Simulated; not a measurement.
# From LDA to G0W0: ZrO2 (P2_1/c), part 2 of 2

How far does one-shot GW move the LDA gap of ZrO2 (P2_1/c)?

LDA, then G0W0 on it, plane waves, PAW. Known limits of the many-body steps: finite bands, screening cutoff and k mesh; no spin-orbit coupling in G0W0.

So far. Step 2 (Bands along the symmetry lines): Over mesh and path the gap is 3.555 eV, from k = Γ to k = (-0.500, 0.000, 0.000). The least direct gap found is 3.629 eV, at k = (-0.500, 0.000, 0.000). Step 3 (One-shot GW): Over 24 of 30 irreducible mesh points the G0W0 gap is 5.363 eV, from k = Γ to k = (-0.500, 0.000, 0.000). The LDA gap of this run on the mesh is 3.555 eV. The two states that bound the G0W0 gap lie that far apart at the start, so the correction of the gap is 5.363 − 3.555 = +1.808 eV.

In doubt: masses and optical values from hybrid runs of this build are listed as unsure (in some of the runs), which bears on the screening that GW takes from such a start.

## 4. Spin-orbit coupling in LDA

This run has two-component orbitals with spin-orbit coupling.

This step: DFT, LDA with spin-orbit coupling, plane waves, PAW.

File input.yaml:

```yaml
crystal:
  lattice:
    - [5.1487, 0.0, 0.0]
    - [0.0, 5.2023, 0.0]
    - [-0.8477618041, 0.0, 5.2551587544]
  atoms:
    - { symbol: Zr, position: [0.2762, 0.0397, 0.209] }
    - { symbol: Zr, position: [0.7238, 0.5397, 0.291] }
    - { symbol: Zr, position: [0.7238, 0.9603, 0.791] }
    - { symbol: Zr, position: [0.2762, 0.4603, 0.709] }
    - { symbol: O, position: [0.449, 0.7559, 0.4792] }
    - { symbol: O, position: [0.551, 0.2559, 0.0208] }
    - { symbol: O, position: [0.551, 0.2441, 0.5208] }
    - { symbol: O, position: [0.449, 0.7441, 0.9792] }
    - { symbol: O, position: [0.0694, 0.3315, 0.3463] }
    - { symbol: O, position: [0.9306, 0.8315, 0.1537] }
    - { symbol: O, position: [0.9306, 0.6685, 0.6537] }
    - { symbol: O, position: [0.0694, 0.1685, 0.8463] }
kpoints:
  mp_grid: { grid: [4, 4, 4] }
  band_path:
    path:
      - [0.0, 0.0, 0.0]
      - [0.0, 0.5, 0.0]
      - [0.0, 0.5, 0.5]
      - [0.0, 0.0, 0.5]
      - [-0.5, 0.0, 0.5]
      - [-0.5, 0.5, 0.5]
      - [-0.5, 0.5, 0.0]
      - [-0.5, 0.0, 0.0]
    npoints: 1
hamiltonian:
  xc: lda
scf:
  occupations: { method: fixed }
  n_extra_bands: 16
magnetization:
  noncollinear: true
  spin_orbit: true
output:
  eigenvalues: true
```

The run is started by

```
> dft run input.yaml --threads 32 --pin off --max-ram 129024MiB --backend cuda --events-out ev --progress --plain --runs-dir out --devices 1 --max-vram 157GiB  # rebuilt from the run's record
```

Numbers of over 12 decimals in the logs are rounded to 6 here.

Log:

```text
[...]
GPUs: using 1 of 1 available (devices: 1).
[...]
non-collinear run that drives no moment, with spin-orbit: no starting moment large enough to seed its density (crystal.atoms[].spin), no starting occupations that ask for one, no magnetisation constraint and no magnetic field, so the semilocal B_xc is pinned to zero
[...]
Crystal: 12 atoms, lattice volume = 140.760 Å³
Basis set: ecut = 420 eV, 2755 PW (Γ)
Bands: 112, of which v1, the nominal top of the filled ones, is band 96 counted from 1 (95 counted from 0)
Symmetry: 4 space group operations + 4 with time reversal
[...]
k-points: 30 of 64
Projection manifold: j_resolved (fully-relativistic pseudo-atomic orbitals)
[...]
SCF iter   1: F=—  HF=-20778.643050 eV  |F-HF|=—  |Δ(HF+E_count)|=         —  Δρ=5.18e-2  dr2=3.44e0  dr2_m=0.00e0 (ungated)  ethr=3.10e-3  |M|=0.00e0 ∫|m|=0.00e0 μB  |m|>n=0.0e0 m-floor=0.0e0 τ_xc=0.0e0  β_m=0.30  ⟨swp⟩=3.2  Hψ=7219  notcnv=0  defer=308
[...]
spin=Noncollinear: Resta preconditioning applied to the charge; magnetization (m_x, m_y, m_z) channels mix plain (no charge-response kernel on spin).
SCF iter   2: F=—  HF=-20778.233614 eV  |F-HF|=—  |Δ(HF+E_count)|=   4.09e-1  Δρ=3.83e-2  dr2=1.81e0  dr2_m=0.00e0 (ungated)  ethr=3.10e-3  |M|=0.00e0 ∫|m|=0.00e0 μB  |m|>n=0.0e0 m-floor=0.0e0 τ_xc=0.0e0  β_m=0.64  ⟨swp⟩=2.0  Hψ=2015  notcnv=0  defer=350
[...]
SCF iter   6: F=—  HF=-20777.782270 eV  |F-HF|=—  |Δ(HF+E_count)|=   5.03e-4  Δρ=6.36e-4  dr2=4.90e-4  dr2_m=0.00e0 (ungated)  ethr=3.91e-6  |M|=0.00e0 ∫|m|=0.00e0 μB  |m|>n=0.0e0 m-floor=0.0e0 τ_xc=0.0e0  β_m=0.75  ⟨swp⟩=2.0  Hψ=2565  notcnv=0  defer=360
[...]
SCF 1 converged in 9 iterations: F = -20777.782428 eV  dr2 = 2.87e-8
[...]
SCF converged after 9 iterations
[...]
E_vpaw       = -622.239541  (= ΣTr[D̂ρ^β])
  E_aug_tail   = 0.020354  (compensation charges beyond the density's cutoff)
  E_ewald      = -7035.190292
  E_core_change = 2.262692  (= ΣΔE_core)
  E_smearing   = -0.000000  (= −TS)
  E_closure    = 0.000000  (closes the sum)
  Σ components = -20777.782428   (vs F -20777.782428, Δ=0.00e0)
--- Band table (eV; the first three rows and the last of 30) ---
[...]
```

Elapsed: 2 s, on 1 × NVIDIA GB200 with 32 threads of Arm Neoverse V2, shared host; peak memory 1.3 GiB.

This step gave:

| Property | Result |
| --- | --- |
| gap | 3.555 eV |
| valence top at | Γ |
| conduction bottom at | Y_2 |
| least direct gap | 3.630 eV |

Over mesh and listed points the gap is 3.555 eV, from k = Γ to k = (-0.500, 0.000, 0.000). The least direct gap found is 3.630 eV, at k = (-0.500, 0.000, 0.000). LDA+SOC against LDA: 3.555 − 3.555 = +0.000 eV, with the same mesh, set of files (read in its fully relativistic form for the spin-orbit run) and cutoff, and both edges at the same k points. The spin-orbit run sees mesh and listed points alone, so its gap is an upper bound: the coupling can move an edge off these points, and the change over the zone, its sign included where it is small, is not known.

## 5. The runs together

Each gap is the least one over the points named; times are wall times on shared hosts, not benchmarks. A G0W0 time includes the run's own self-consistent start. Runs with listed points see these and the mesh alone, so an edge that moves elsewhere is missed. Rows marked * are further runs, not shown as steps, whose inputs differ from the G0W0 step on the same start in the columns given; solver thresholds can differ too.

```
    level   mesh       files, cutoff  bands summed, screening                            points  gap (eV)  valence top       conduction bottom  least direct gap (eV)     time
      LDA  4×4×4  soft_2 PAW, 420 eV                        -                     mesh and path     3.555            Γ  (-0.500, 0.000, 0.000)                  3.629    1.9 s
  LDA+SOC  4×4×4  soft_2 PAW, 420 eV                        -            mesh and listed points     3.555            Γ  (-0.500, 0.000, 0.000)                  3.630      2 s
G0W0@LDA*  4×4×4    hard PAW, 930 eV              521, 130 eV  24 of 30 irreducible mesh points     5.189            Γ  (-0.500, 0.000, 0.000)                  5.267     38 s
G0W0@LDA*  4×4×4    hard PAW, 930 eV             1020, 210 eV  24 of 30 irreducible mesh points     5.285            Γ  (-0.500, 0.000, 0.000)                  5.359    100 s
 G0W0@LDA  4×4×4    hard PAW, 930 eV             1964, 330 eV  24 of 30 irreducible mesh points     5.363            Γ  (-0.500, 0.000, 0.000)                  5.434    5 min
G0W0@LDA*  6×6×6    hard PAW, 930 eV              521, 130 eV  66 of 80 irreducible mesh points     5.188            Γ  (-0.500, 0.000, 0.000)                  5.260  5.5 min
```

Computed less measured, in eV, for the reports listed at the start; nothing is added to the computed values:

| row | computed (eV) | 4.85 eV (2018) | 4.61 eV (2018) |
| --- | --- | --- | --- |
| LDA, gap | 3.555 | −1.295 | −1.055 |
| LDA+SOC, gap | 3.555 | −1.295 | −1.055 |
| G0W0@LDA, gap | 5.363 | +0.513 | +0.753 |
| G0W0@LDA, least direct gap | 5.434 | +0.584 | +0.824 |

## 6. Outcome

```
LDA gap over mesh and path                         : 3.555 eV, from k = Γ to k = (-0.500, 0.000, 0.000)
G0W0@LDA gap over 24 of 30 irreducible mesh points : 5.363 eV, from k = Γ to k = (-0.500, 0.000, 0.000)
LDA+SOC gap over mesh and listed points            : 3.555 eV
GW settings                                        : 4×4×4 mesh, 1916 empty bands, screening to 330 eV, hard PAW files
known limits                                       : finite bands, screening cutoff and k mesh; no spin-orbit coupling in G0W0
```

In words: Over 24 of 30 irreducible mesh points the G0W0 gap is 5.363 eV, from k = Γ to k = (-0.500, 0.000, 0.000). The LDA gap of this run on the mesh is 3.555 eV. The two states that bound the G0W0 gap lie that far apart at the start, so the correction of the gap is 5.363 − 3.555 = +1.808 eV. The valence state moves by 9.210 − 10.069 = −0.859 eV and the conduction state by 14.573 − 13.625 = +0.948 eV, on the run's own scale; with 521 bands the edge states move by −0.407 and +1.227 eV, so the split between the edges depends on the bands and cutoff. Both edges that LDA shows over mesh and path lie at k points where levels were corrected. Levels at other points were not corrected, so a lower G0W0 gap elsewhere in the zone is not ruled out. From 521 bands and 130 eV to 1964 bands and 330 eV the gap moves by 5.363 − 5.189 = +0.174 eV (rung by rung 5.189, 5.285, 5.363 eV); bands and screening cutoff rise together, so their parts are not told apart. A line in one over the bands through the two highest rungs gives 5.363 + (5.363 − 5.285) × 1020 / (1964 − 1020) = 5.447 eV, and through the pair below 5.285 + (5.285 − 5.189) × 521 / (1020 − 521) = 5.385 eV. The two differ by 0.062 eV, not under the 0.030 eV asked, so the law does not hold well over these rungs and the limit is not known. With the 6×6×6 mesh in place of the 4×4×4 mesh and all else as in the G0W0@LDA row with 521 bands, the gap differs by 5.188 − 5.189 = −0.001 eV, and that of the start by 3.555 − 3.555 = +0.000 eV. G0W0 on other starts in this series, not shown as steps and not all at these settings: 5.808 eV on HSE06 (4×4×4, hard PAW, 1020 bands, 210 eV) and 6.037 eV on PBE0 (4×4×4, hard PAW, 1020 bands, 210 eV). LDA+SOC against LDA: 3.555 − 3.555 = +0.000 eV, with the same mesh, set of files (read in its fully relativistic form for the spin-orbit run) and cutoff, and both edges at the same k points. The spin-orbit run sees mesh and listed points alone, so its gap is an upper bound: the coupling can move an edge off these points, and the change over the zone, its sign included where it is small, is not known. What spin-orbit coupling does to the G0W0 levels was not computed, so no sum with the G0W0 gap is formed. Against experiment, G0W0@LDA at 5.363 eV lies +0.513 eV from 4.85 eV (2018) and +0.753 eV from 4.61 eV (2018). The reports themselves run from 4.61 eV to 4.85 eV. The differences hold parts that these runs do not separate: finite bands, cutoffs and mesh, points of the zone that were not corrected, the start of G0W0, spin-orbit coupling missing from it, static nuclei, no electron-hole attraction, and what each experiment reads as the gap. How much each gives is not known from the steps shown. The G0W0 runs are scalar-relativistic. G0W0 is shown with one set of atomic data (hard PAW), so the error from the files is not known here.

[Paths, hosts, dates, memory and timing lines, banners, echoed tables and standing remarks are left out of the program output.]

[Logs are printed without paths, hosts, clocks, repeated set-up lines and the standing remarks that a program may print on its own settings, such as how far it seeks lower states.]

[Runs of the session that timed out or met a known fault of the program may be left out.]

[Cells called generated may have been cut or substituted from an entry of the Crystallography Open Database or the Materials Project.]

[Hosts, paths, dates, database ids (printed as entryN), source tags and the programs' standing remarks are cut or masked in the printed files.]

[Where an RPA ε∞ is given, it is that of the G0W0 mesh and is not shown converged in it. Names of k-points follow the symmetry that the program found, which can be lower than the space group named. Band edges on a path are those of the sampled points; other points can move an edge, and change direct to indirect where valleys lie close.]

[Hybrid gaps are those of their k-mesh and are not shown converged in it.]
